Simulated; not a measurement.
# Bands by layer and vacuum level of the (110) face of fcc Ag (8-atom slab), part 3 of 3

How far below the vacuum do the levels of the (110) face of fcc Ag (8-atom slab) lie, and where along the normal do they sit? Spin–orbit coupling is left out of the bands unless a step names it.

What experiments report for this system:
- Band energy, Shockley-type surface state, relative to Fermi level: -0.055 eV (high-resolution photoemission; clean Ag(110) crystal, earlier characterisation; 300 K; surface state, not a bulk band; from the group's earlier home-laboratory measurement, cited to a reference). Quoted in “Natural linewidth analysis of d-band photoemission from Ag(110)”, 2000, arxiv:cond-mat/0010057.

DFT, PBEsol, plane-wave PAW, scalar-relativistic; PAW set soft_1.

So far, work function, upper face (eV): step 3 (relaxing the atoms) 4.31; step 4 (layer-resolved bands, DOS and potential) 4.31.

### Step 5. Z+1 stand-in on atom 1

System of this step: CdAg31. The cell holds 32 atoms: 1 Cd and 31 Ag. Cell: a = 8.171 Å, b = 5.778 Å, c = 23.111 Å, α = 90.0°, β = 90.0°, γ = 90.0°. It derives from Ag. Regions: L1, 4 atoms (1 Cd and 3 Ag); L2, 4 atoms (4 Ag); L3, 4 atoms (4 Ag); mid, 8 atoms (8 Ag); rest, 12 atoms (12 Ag). Vacuum lies along c.

An atom with a screened core hole acts much like the next element, so total energies with that element on different sites give core-level shifts. The cell is repeated 2×2×1 to part the stand-in from its images.

input.yaml reads:

```yaml
crystal:
  lattice:
    - [8.171, 0.0, 0.0]
    - [0.0, 5.777769509, 0.0]
    - [0.0, 0.0, 23.1110966409]
  atoms:
    - { symbol: Cd, position: [0.5, 0.0, 0.7111496233] }
    - { symbol: Ag, position: [0.5, 0.5, 0.7111496233] }
    - { symbol: Ag, position: [1.0, 0.0, 0.7111496233] }
    - { symbol: Ag, position: [1.0, 0.5, 0.7111496233] }
    - { symbol: Ag, position: [0.25, 0.25, 0.6555645366] }
    - { symbol: Ag, position: [0.25, 0.75, 0.6555645366] }
    - { symbol: Ag, position: [0.75, 0.25, 0.6555645366] }
    - { symbol: Ag, position: [0.75, 0.75, 0.6555645366] }
    - { symbol: Ag, position: [0.5, 0.0, 0.5911116463] }
    - { symbol: Ag, position: [0.5, 0.5, 0.5911116463] }
    - { symbol: Ag, position: [1.0, 0.0, 0.5911116463] }
    - { symbol: Ag, position: [1.0, 0.5, 0.5911116463] }
    - { symbol: Ag, position: [0.25, 0.25, 0.531249975] }
    - { symbol: Ag, position: [0.25, 0.75, 0.531249975] }
    - { symbol: Ag, position: [0.75, 0.25, 0.531249975] }
    - { symbol: Ag, position: [0.75, 0.75, 0.531249975] }
    - { symbol: Ag, position: [0.5, 0.0, 0.468750025] }
    - { symbol: Ag, position: [0.5, 0.5, 0.468750025] }
    - { symbol: Ag, position: [1.0, 0.0, 0.468750025] }
    - { symbol: Ag, position: [1.0, 0.5, 0.468750025] }
    - { symbol: Ag, position: [0.25, 0.25, 0.4088883537] }
    - { symbol: Ag, position: [0.25, 0.75, 0.4088883537] }
    - { symbol: Ag, position: [0.75, 0.25, 0.4088883537] }
    - { symbol: Ag, position: [0.75, 0.75, 0.4088883537] }
    - { symbol: Ag, position: [0.5, 0.0, 0.3444354634] }
    - { symbol: Ag, position: [0.5, 0.5, 0.3444354634] }
    - { symbol: Ag, position: [1.0, 0.0, 0.3444354634] }
    - { symbol: Ag, position: [1.0, 0.5, 0.3444354634] }
    - { symbol: Ag, position: [0.25, 0.25, 0.2888503767] }
    - { symbol: Ag, position: [0.25, 0.75, 0.2888503767] }
    - { symbol: Ag, position: [0.75, 0.25, 0.2888503767] }
    - { symbol: Ag, position: [0.75, 0.75, 0.2888503767] }
kpoints:
  mp_grid: { grid: [6, 8, 1] }
scf:
  occupations: { method: fermi_dirac, width: 0.05 }
  n_extra_bands: 10
hamiltonian:
  xc: pbesol
  pseudopotentials: { kind: paw, paw: { folder: soft_1 }, xc_functional: pbe }
output:
  forces: true
  write_potential: true
  volumetric_format: []
efield:
  axis: 3
  dipole_correction: true
```

Command:

```sh
dft run input.yaml --threads 8 --pin off --max-ram 22528MiB --backend cpu --events-out ev --progress --plain --runs-dir out
```

Numbers of over 12 decimals in the logs are rounded to 6 here.

The log of the run:

```text
[...]
Crystal: 32 atoms, lattice volume = 1091.078 Å³
Basis set: ecut = 420 eV, 21337 PW (Γ), exchange–correlation on 120×80×320 points (8 copies of the dense FFT grid, shifted against one another)
Bands: 315, of which v1, the nominal top of the filled ones, is band 305 counted from 1 (304 counted from 0)
Symmetry: 4 space group operations
[...]
k-points: 20 of 48
[...]
SCF iter   1: F=—  HF=-241378.741915 eV  |F-HF|=—  |Δ(HF+E_count)|=         —  Δρ=5.37e-2  dr2=3.58e1  ethr=3.10e-3  p=-0.000 e·Å  D=-1.36e-7 V/Å  ΔV_dip=0.00 eV  dr2_dipole=1.97e-1  V_vac-E_F(+/−)=4.69/4.69 eV  ⟨swp⟩=6.0  Hψ=24128  notcnv=0
efield: sawtooth ramp at fractional position 0.9500 (placed from the atoms, in the widest stretch of the axis that holds none; the zero of the levels goes with the place), width 0.1000; the density the first Hamiltonian is built on has a dipole p = -0.000 e·Å; the dipole correction subtracts the counter field D = -1.36e-7 V/Å, which shifts the + side's vacuum level by +0.00 eV against the − side's; the planar-averaged density in the ramp window peaks in size at 1.2e-5 e/Å³
[...]
SCF iter   2: F=—  HF=-241384.826637 eV  |F-HF|=—  |Δ(HF+E_count)|=    6.08e0  Δρ=7.49e-2  dr2=5.02e1  ethr=3.10e-3  p=0.028 e·Å  D=4.67e-3 V/Å  ΔV_dip=-0.11 eV  dr2_dipole=1.01e-2  V_vac-E_F(+/−)=4.22/4.33 eV  ⟨swp⟩=3.0  Hψ=17969  notcnv=0  defer=6
[...]
SCF iter  10: F=-241369.008579 eV  HF=-241369.008579 eV  |F-HF|=7.70e-8  |Δ(HF+E_count)|=   1.18e-7  Δρ=2.56e-6  dr2=8.23e-8  ethr=1.64e-11  p=0.023 e·Å  D=3.84e-3 V/Å  ΔV_dip=-0.09 eV  dr2_dipole=3.20e-9  V_vac-E_F(+/−)=4.25/4.34 eV  ⟨swp⟩=10.8  Hψ=50428  notcnv=0
WARN: efield: at this solve's end the planar-averaged density reaches 1.06e-5 e/Å³ inside the ramp window [0.9067, 0.0933] (bound 1e-5 e/Å³); by the running means of the window's planes the mean density over a ramp is at most 1.04e-5 e/Å³, which is held to the bound (the quickstart, § The vacuum guard, A window that rings); the window's nearer edge stands 4.52 Å from this solve's nearest atom along the axis. Its work [...]
SCF 1 converged in 10 iterations: F = -241369.008579 eV  dr2 = 8.23e-8
[...]
SCF converged after 10 iterations
Free energy (F): -241369.008579 eV
[...]
Internal energy: -241368.925230 eV  (E = F + TS)
E sigma→0 (E₀):  -241368.966905 eV
Entropy (-TS):   -0.083349 eV (-2.605 meV/atom)
Fermi energy:    6.435744 eV
Dipole field:    D = 0.003874 V/Å  (p = 0.023359 e·Å, saw-weighted, corrected)
Work function:   Φ+ = 4.2497 eV   Φ− = 4.3392 eV
Levels:          The Fermi level and band energies are counted from a zero that moves with the ramp; work functions are not
Vacuum region:   at the solve's end the planar-averaged density reaches 1.06e-5 e/Å³ inside the ramp window [0.9067, 0.0933] (bound 1e-5 e/Å³); by the running means of the window's planes the mean density over a ramp is at most 1.04e-5 e/Å³, which is held to the bound (the quickstart, § The vacuum guard, A window that rings)
[...]
--- Forces (eV/Å), atoms counted from 1 ---
  atom   1  Cd    -0.00000000     0.00000000     0.42172541
  atom   2  Ag    -0.00000000    -0.00000000     0.06464982
  atom   3  Ag    -0.00000000    -0.00000000     0.00374733
  atom   4  Ag    -0.00000000     0.00000000     0.00760894
  atom   5  Ag    -0.09564275     0.05183365    -0.02394667
  atom   6  Ag    -0.09564275    -0.05183365    -0.02394667
  atom   7  Ag     0.09564275     0.05183365    -0.02394667
  atom   8  Ag     0.09564275    -0.05183365    -0.02394667
  atom   9  Ag     0.00000000    -0.00000000    -0.23656372
  atom  10  Ag     0.00000000    -0.00000000    -0.05531511
  atom  11  Ag    -0.00000000     0.00000000     0.01411969
  atom  12  Ag    -0.00000000    -0.00000000     0.00150572
  atom  13  Ag    -0.00176719    -0.00700006    -0.00742963
  atom  14  Ag    -0.00176719     0.00700006    -0.00742963
  atom  15  Ag     0.00176719    -0.00700006    -0.00742963
  atom  16  Ag     0.00176719     0.00700006    -0.00742963
  atom  17  Ag     0.00000000     0.00000000    -0.00955092
  atom  18  Ag    -0.00000000    -0.00000000     0.01953952
  atom  19  Ag    -0.00000000     0.00000000     0.03027175
  atom  20  Ag    -0.00000000    -0.00000000     0.04309911
  atom  21  Ag    -0.00215477     0.00173364    -0.01814926
  atom  22  Ag    -0.00215477    -0.00173364    -0.01814926
  atom  23  Ag     0.00215477     0.00173364    -0.01814926
  atom  24  Ag     0.00215477    -0.00173364    -0.01814926
  atom  25  Ag     0.00000000     0.00000000    -0.03719258
  atom  26  Ag     0.00000000     0.00000000    -0.02589120
  atom  27  Ag    -0.00000000    -0.00000000     0.00066675
  atom  28  Ag     0.00000000     0.00000000    -0.00363895
  atom  29  Ag     0.00429012     0.00270201    -0.01016521
  atom  30  Ag     0.00429012    -0.00270201    -0.01016521
  atom  31  Ag    -0.00429012     0.00270201    -0.01016521
  atom  32  Ag    -0.00429012    -0.00270201    -0.01016521
  max |Σ_I F_I| component: 1.85e-5 eV/Å
--- Band table (eV; the first three rows and the last of 20) ---
  k-point 0: bands = [... 301 lower, 5.9754, 6.1396, 6.3088, 6.3179, 6.4112, 6.4521, 7.0609, 7.0895, ... 6 higher]
  k-point 1: bands = [... 301 lower, 6.0254, 6.0792, 6.0941, 6.1964, 6.3333, 7.0508, 7.2258, 7.3125, ... 6 higher]
  k-point 2: bands = [... 301 lower, 5.4852, 5.5303, 6.1825, 6.2951, 6.5383, 6.5611, 6.6874, 6.8102, ... 6 higher]
  k-point 19: bands = [... 301 lower, 5.9751, 6.0206, 6.0260, 7.4872, 7.5755, 7.6352, 7.6472, 7.6669, ... 6 higher]
```

It took 3.6 min on 8 threads of Arm Neoverse V2, shared host; peak memory 14 GiB.

This step gave:

* free energy: -241369.0086 eV
* energy at zero smearing: -241368.9669 eV
* smearing term TS: 0.08335 eV
* Fermi energy: 6.436 eV
* symmetry operations: 4

### Step 6. Z+1 stand-in on atom 5

System of this step: CdAg31. The cell holds 32 atoms: 31 Ag and 1 Cd. Its edges and angles: a = 8.171 Å, b = 5.778 Å, c = 23.111 Å, α = 90.0°, β = 90.0°, γ = 90.0°. It derives from Ag. Regions: L1, 4 atoms (4 Ag); L2, 4 atoms (1 Cd and 3 Ag); L3, 4 atoms (4 Ag); mid, 8 atoms (8 Ag); rest, 12 atoms (12 Ag). Vacuum lies along c.

The same swap on atom 5.

input.yaml: that of step 5 with these lines changed.

```diff
@@ -6,3 +6,3 @@
   atoms:
-    - { symbol: Cd, position: [0.5, 0.0, 0.7111496233] }
+    - { symbol: Ag, position: [0.5, 0.0, 0.7111496233] }
     - { symbol: Ag, position: [0.5, 0.5, 0.7111496233] }
@@ -10,3 +10,3 @@
     - { symbol: Ag, position: [1.0, 0.5, 0.7111496233] }
-    - { symbol: Ag, position: [0.25, 0.25, 0.6555645366] }
+    - { symbol: Cd, position: [0.25, 0.25, 0.6555645366] }
     - { symbol: Ag, position: [0.25, 0.75, 0.6555645366] }
```

The log of the run:

```text
[...]
Crystal: 32 atoms, lattice volume = 1091.078 Å³
Basis set: ecut = 420 eV, 21337 PW (Γ), exchange–correlation on 120×80×320 points (8 copies of the dense FFT grid, shifted against one another)
Bands: 315, of which v1, the nominal top of the filled ones, is band 305 counted from 1 (304 counted from 0)
Symmetry: 4 space group operations
[...]
k-point 0: bands = [... 301 lower, 6.0181, 6.1228, 6.2616, 6.3138, 6.3649, 6.4258, 7.0705, 7.0865, ... 6 higher]
  k-point 1: bands = [... 301 lower, 6.0527, 6.0545, 6.0606, 6.1484, 6.3191, 7.0735, 7.1924, 7.2448, ... 6 higher]
  k-point 2: bands = [... 301 lower, 5.4674, 5.4769, 6.2585, 6.2923, 6.4985, 6.5283, 6.6372, 6.8015, ... 6 higher]
  k-point 19: bands = [... 301 lower, 5.9461, 5.9700, 6.0261, 7.4484, 7.5287, 7.5849, 7.6147, 7.6873, ... 6 higher]
[key lines of the parts left out:]
SCF converged after 10 iterations
Free energy (F): -241368.847674 eV
Fermi energy:    6.425978 eV
Dipole field:    D = 0.000587 V/Å  (p = 0.003541 e·Å, saw-weighted, corrected)
Work function:   Φ+ = 4.3154 eV   Φ− = 4.3290 eV
```

Elapsed: 3.5 min, on 8 threads; peak memory 14 GiB.

Numbers from this step:

- free energy: -241368.8477 eV
- energy at zero smearing: -241368.8056 eV
- smearing term TS: 0.08418 eV
- Fermi energy: 6.426 eV

### Step 7. Z+1 stand-in on atom 9

System of this step: CdAg31. The cell holds 32 atoms: 31 Ag and 1 Cd. Cell: a = 8.171 Å, b = 5.778 Å, c = 23.111 Å, α = 90.0°, β = 90.0°, γ = 90.0°. It derives from Ag. Regions: L1, 4 atoms (4 Ag); L2, 4 atoms (4 Ag); L3, 4 atoms (1 Cd and 3 Ag); mid, 8 atoms (8 Ag); rest, 12 atoms (12 Ag). Vacuum lies along c.

The same swap on atom 9.

input.yaml: that of step 6 with these lines changed.

```diff
@@ -10,3 +10,3 @@
     - { symbol: Ag, position: [1.0, 0.5, 0.7111496233] }
-    - { symbol: Cd, position: [0.25, 0.25, 0.6555645366] }
+    - { symbol: Ag, position: [0.25, 0.25, 0.6555645366] }
     - { symbol: Ag, position: [0.25, 0.75, 0.6555645366] }
@@ -14,3 +14,3 @@
     - { symbol: Ag, position: [0.75, 0.75, 0.6555645366] }
-    - { symbol: Ag, position: [0.5, 0.0, 0.5911116463] }
+    - { symbol: Cd, position: [0.5, 0.0, 0.5911116463] }
     - { symbol: Ag, position: [0.5, 0.5, 0.5911116463] }
```

The log of the run:

```text
[...]
Crystal: 32 atoms, lattice volume = 1091.078 Å³
Basis set: ecut = 420 eV, 21337 PW (Γ), exchange–correlation on 120×80×320 points (8 copies of the dense FFT grid, shifted against one another)
Bands: 315, of which v1, the nominal top of the filled ones, is band 305 counted from 1 (304 counted from 0)
Symmetry: 4 space group operations
[...]
k-point 0: bands = [... 301 lower, 6.0253, 6.0962, 6.2580, 6.3432, 6.3584, 6.4218, 7.0633, 7.1251, ... 6 higher]
  k-point 1: bands = [... 301 lower, 5.9796, 6.0344, 6.0674, 6.2418, 6.2905, 7.0496, 7.1305, 7.2826, ... 6 higher]
  k-point 2: bands = [... 301 lower, 5.4035, 5.4584, 6.2512, 6.2922, 6.5369, 6.5407, 6.7156, 6.7741, ... 6 higher]
  k-point 19: bands = [... 301 lower, 5.9673, 5.9766, 5.9950, 7.4395, 7.4552, 7.5149, 7.5978, 7.6512, ... 6 higher]
[key lines of the parts left out:]
SCF converged after 10 iterations
Free energy (F): -241368.804691 eV
Fermi energy:    6.424428 eV
Dipole field:    D = 0.000518 V/Å  (p = 0.003125 e·Å, saw-weighted, corrected)
Work function:   Φ+ = 4.3216 eV   Φ− = 4.3335 eV
```

Wall time 3.6 min (8 threads); peak memory 14 GiB; 29 min of CPU time.

Numbers from this step:

```
free energy             : -241368.8047 eV
energy at zero smearing : -241368.7648 eV
smearing term TS        : 0.07982 eV
Fermi energy            : 6.424 eV
```

### Step 8. Z+1 stand-in on atom 13

System of this step: CdAg31. The cell holds 32 atoms: 31 Ag and 1 Cd. Its edges and angles: a = 8.171 Å, b = 5.778 Å, c = 23.111 Å, α = 90.0°, β = 90.0°, γ = 90.0°. It derives from Ag. Regions: L1, 4 atoms (4 Ag); L2, 4 atoms (4 Ag); L3, 4 atoms (4 Ag); mid, 8 atoms (1 Cd and 7 Ag); rest, 12 atoms (12 Ag). Vacuum lies along c.

The same swap on atom 13.

input.yaml: that of step 7 with these lines changed.

```diff
@@ -14,3 +14,3 @@
     - { symbol: Ag, position: [0.75, 0.75, 0.6555645366] }
-    - { symbol: Cd, position: [0.5, 0.0, 0.5911116463] }
+    - { symbol: Ag, position: [0.5, 0.0, 0.5911116463] }
     - { symbol: Ag, position: [0.5, 0.5, 0.5911116463] }
@@ -18,3 +18,3 @@
     - { symbol: Ag, position: [1.0, 0.5, 0.5911116463] }
-    - { symbol: Ag, position: [0.25, 0.25, 0.531249975] }
+    - { symbol: Cd, position: [0.25, 0.25, 0.531249975] }
     - { symbol: Ag, position: [0.25, 0.75, 0.531249975] }
```

The log of the run:

```text
[...]
Crystal: 32 atoms, lattice volume = 1091.078 Å³
Basis set: ecut = 420 eV, 21337 PW (Γ), exchange–correlation on 120×80×320 points (8 copies of the dense FFT grid, shifted against one another)
Bands: 315, of which v1, the nominal top of the filled ones, is band 305 counted from 1 (304 counted from 0)
Symmetry: 4 space group operations
[...]
k-point 0: bands = [... 301 lower, 6.0333, 6.0889, 6.2841, 6.3351, 6.4029, 6.4132, 7.0581, 7.0614, ... 6 higher]
  k-point 1: bands = [... 301 lower, 6.0047, 6.0249, 6.0721, 6.2214, 6.2898, 7.0657, 7.0819, 7.3088, ... 6 higher]
  k-point 2: bands = [... 301 lower, 5.4137, 5.4371, 6.2643, 6.2816, 6.5599, 6.5674, 6.7093, 6.7756, ... 6 higher]
  k-point 19: bands = [... 301 lower, 5.9573, 5.9951, 6.0097, 7.4120, 7.4168, 7.4724, 7.5908, 7.6463, ... 6 higher]
[key lines of the parts left out:]
SCF converged after 10 iterations
Free energy (F): -241368.814433 eV
Fermi energy:    6.423059 eV
Dipole field:    D = -0.000137 V/Å  (p = -0.000825 e·Å, saw-weighted, corrected)
Work function:   Φ+ = 4.3323 eV   Φ− = 4.3292 eV
```

Elapsed: 3.6 min, on 8 threads; peak memory 14 GiB.

Numbers from this step:

* free energy: -241368.8144 eV
* energy at zero smearing: -241368.7773 eV
* smearing term TS: 0.07436 eV
* Fermi energy: 6.423 eV

### Step 9. Shifts from the Z+1 runs

An atom with a screened core hole acts like the next element, so the difference of two such total energies is the shift between the two sites; positive is more bound. Shifts count from the last listed atom of each element.

| atom | region | replaced by | shell meant | free energy (eV) | shift (eV) |
| --- | --- | --- | --- | --- | --- |
| Ag1 | layer 1 | Cd | 3d | -241369.009 | -0.19 |
| Ag5 | layer 2 | Cd | 3d | -241368.848 | -0.03 |
| Ag9 | layer 3 | Cd | 3d | -241368.805 | +0.01 |
| Ag13 | middle | Cd | 3d | -241368.814 | +0.00 |

The stand-in's nearest image is 5.8 Å away. The method gives no absolute levels and the same shift for every shell of an atom.

### Step 10. Outcome

```yaml
work_function: 4.31 eV
ag_4d_centre_of_the_filled_part_above_minus_10_ev_from_the_plotted_curve_middle: -4.38 eV
ag_4d_centre_of_the_filled_part_above_minus_10_ev_from_the_plotted_curve_layer_1: -4.03 eV
ag_4d_centre_of_the_filled_part_above_minus_10_ev_from_the_plotted_curve_layer_3: -4.39 eV
ag_core_shifts_among_the_listed_atoms_from_the_last_listed_one: -0.19 to +0.01 eV
```

The Fermi level of the (110) face of fcc Ag (8-atom slab) lies 4.31 eV below the vacuum. Only the strongest levels a point were stored, too few to count surface states. Core shifts by the Z+1 route: Ag -0.19 to +0.01 eV. Among the sites run, the most bound Ag 3d level is that of Ag9 (layer 3), bonded to 12 Ag; the least bound, 0.20 eV shallower, that of Ag1 (layer 1), bonded to 7 Ag. At 21.2 eV the valence spectrum has its highest listed peaks within 9.15 eV at 3.3 eV (Ag 4d) and 4.5 eV (Ag 4d). At 1486.7 eV the valence spectrum has its highest listed peaks within 9.15 eV at 3.3 eV (Ag 4d) and 4.5 eV (Ag 4d). The shell named is the one with most of the intensity, cross sections included, not always the one with most states there. In the main run, from 1486.7 eV towards hard X-rays the Ag 5s share grows by 10 points, as its cross section falls more slowly with photon energy than those of the shells it gains on. No difference from the measured values is worked out, since they weren't matched one to one with these outputs. Small or evenly spaced maxima in the DOS and spectra can be ripples of the k-mesh or the slab's few quantum-well levels. Spin–orbit coupling is left out, which matters for the heavy atoms here. The slab's own atoms span 9.8 Å, so bulk bands appear as a few quantum-well levels, and states of the two faces can mix. The program warns of density or levels in the vacuum in some of these runs, so vacuum levels and energy differences can be a little off.

[Logs are printed without paths, hosts, clocks, repeated set-up lines and the standing remarks that a program may print on its own settings, such as how far it seeks lower states.]

[Hosts, paths, dates, database ids (printed as entryN), source tags and the programs' standing remarks are cut or masked in the printed files.]

[Maps of the electrostatic potential energy from the program leave out the sawtooth potential of an applied field or a dipole correction, so their vacuum need not be flat; work functions include it.]
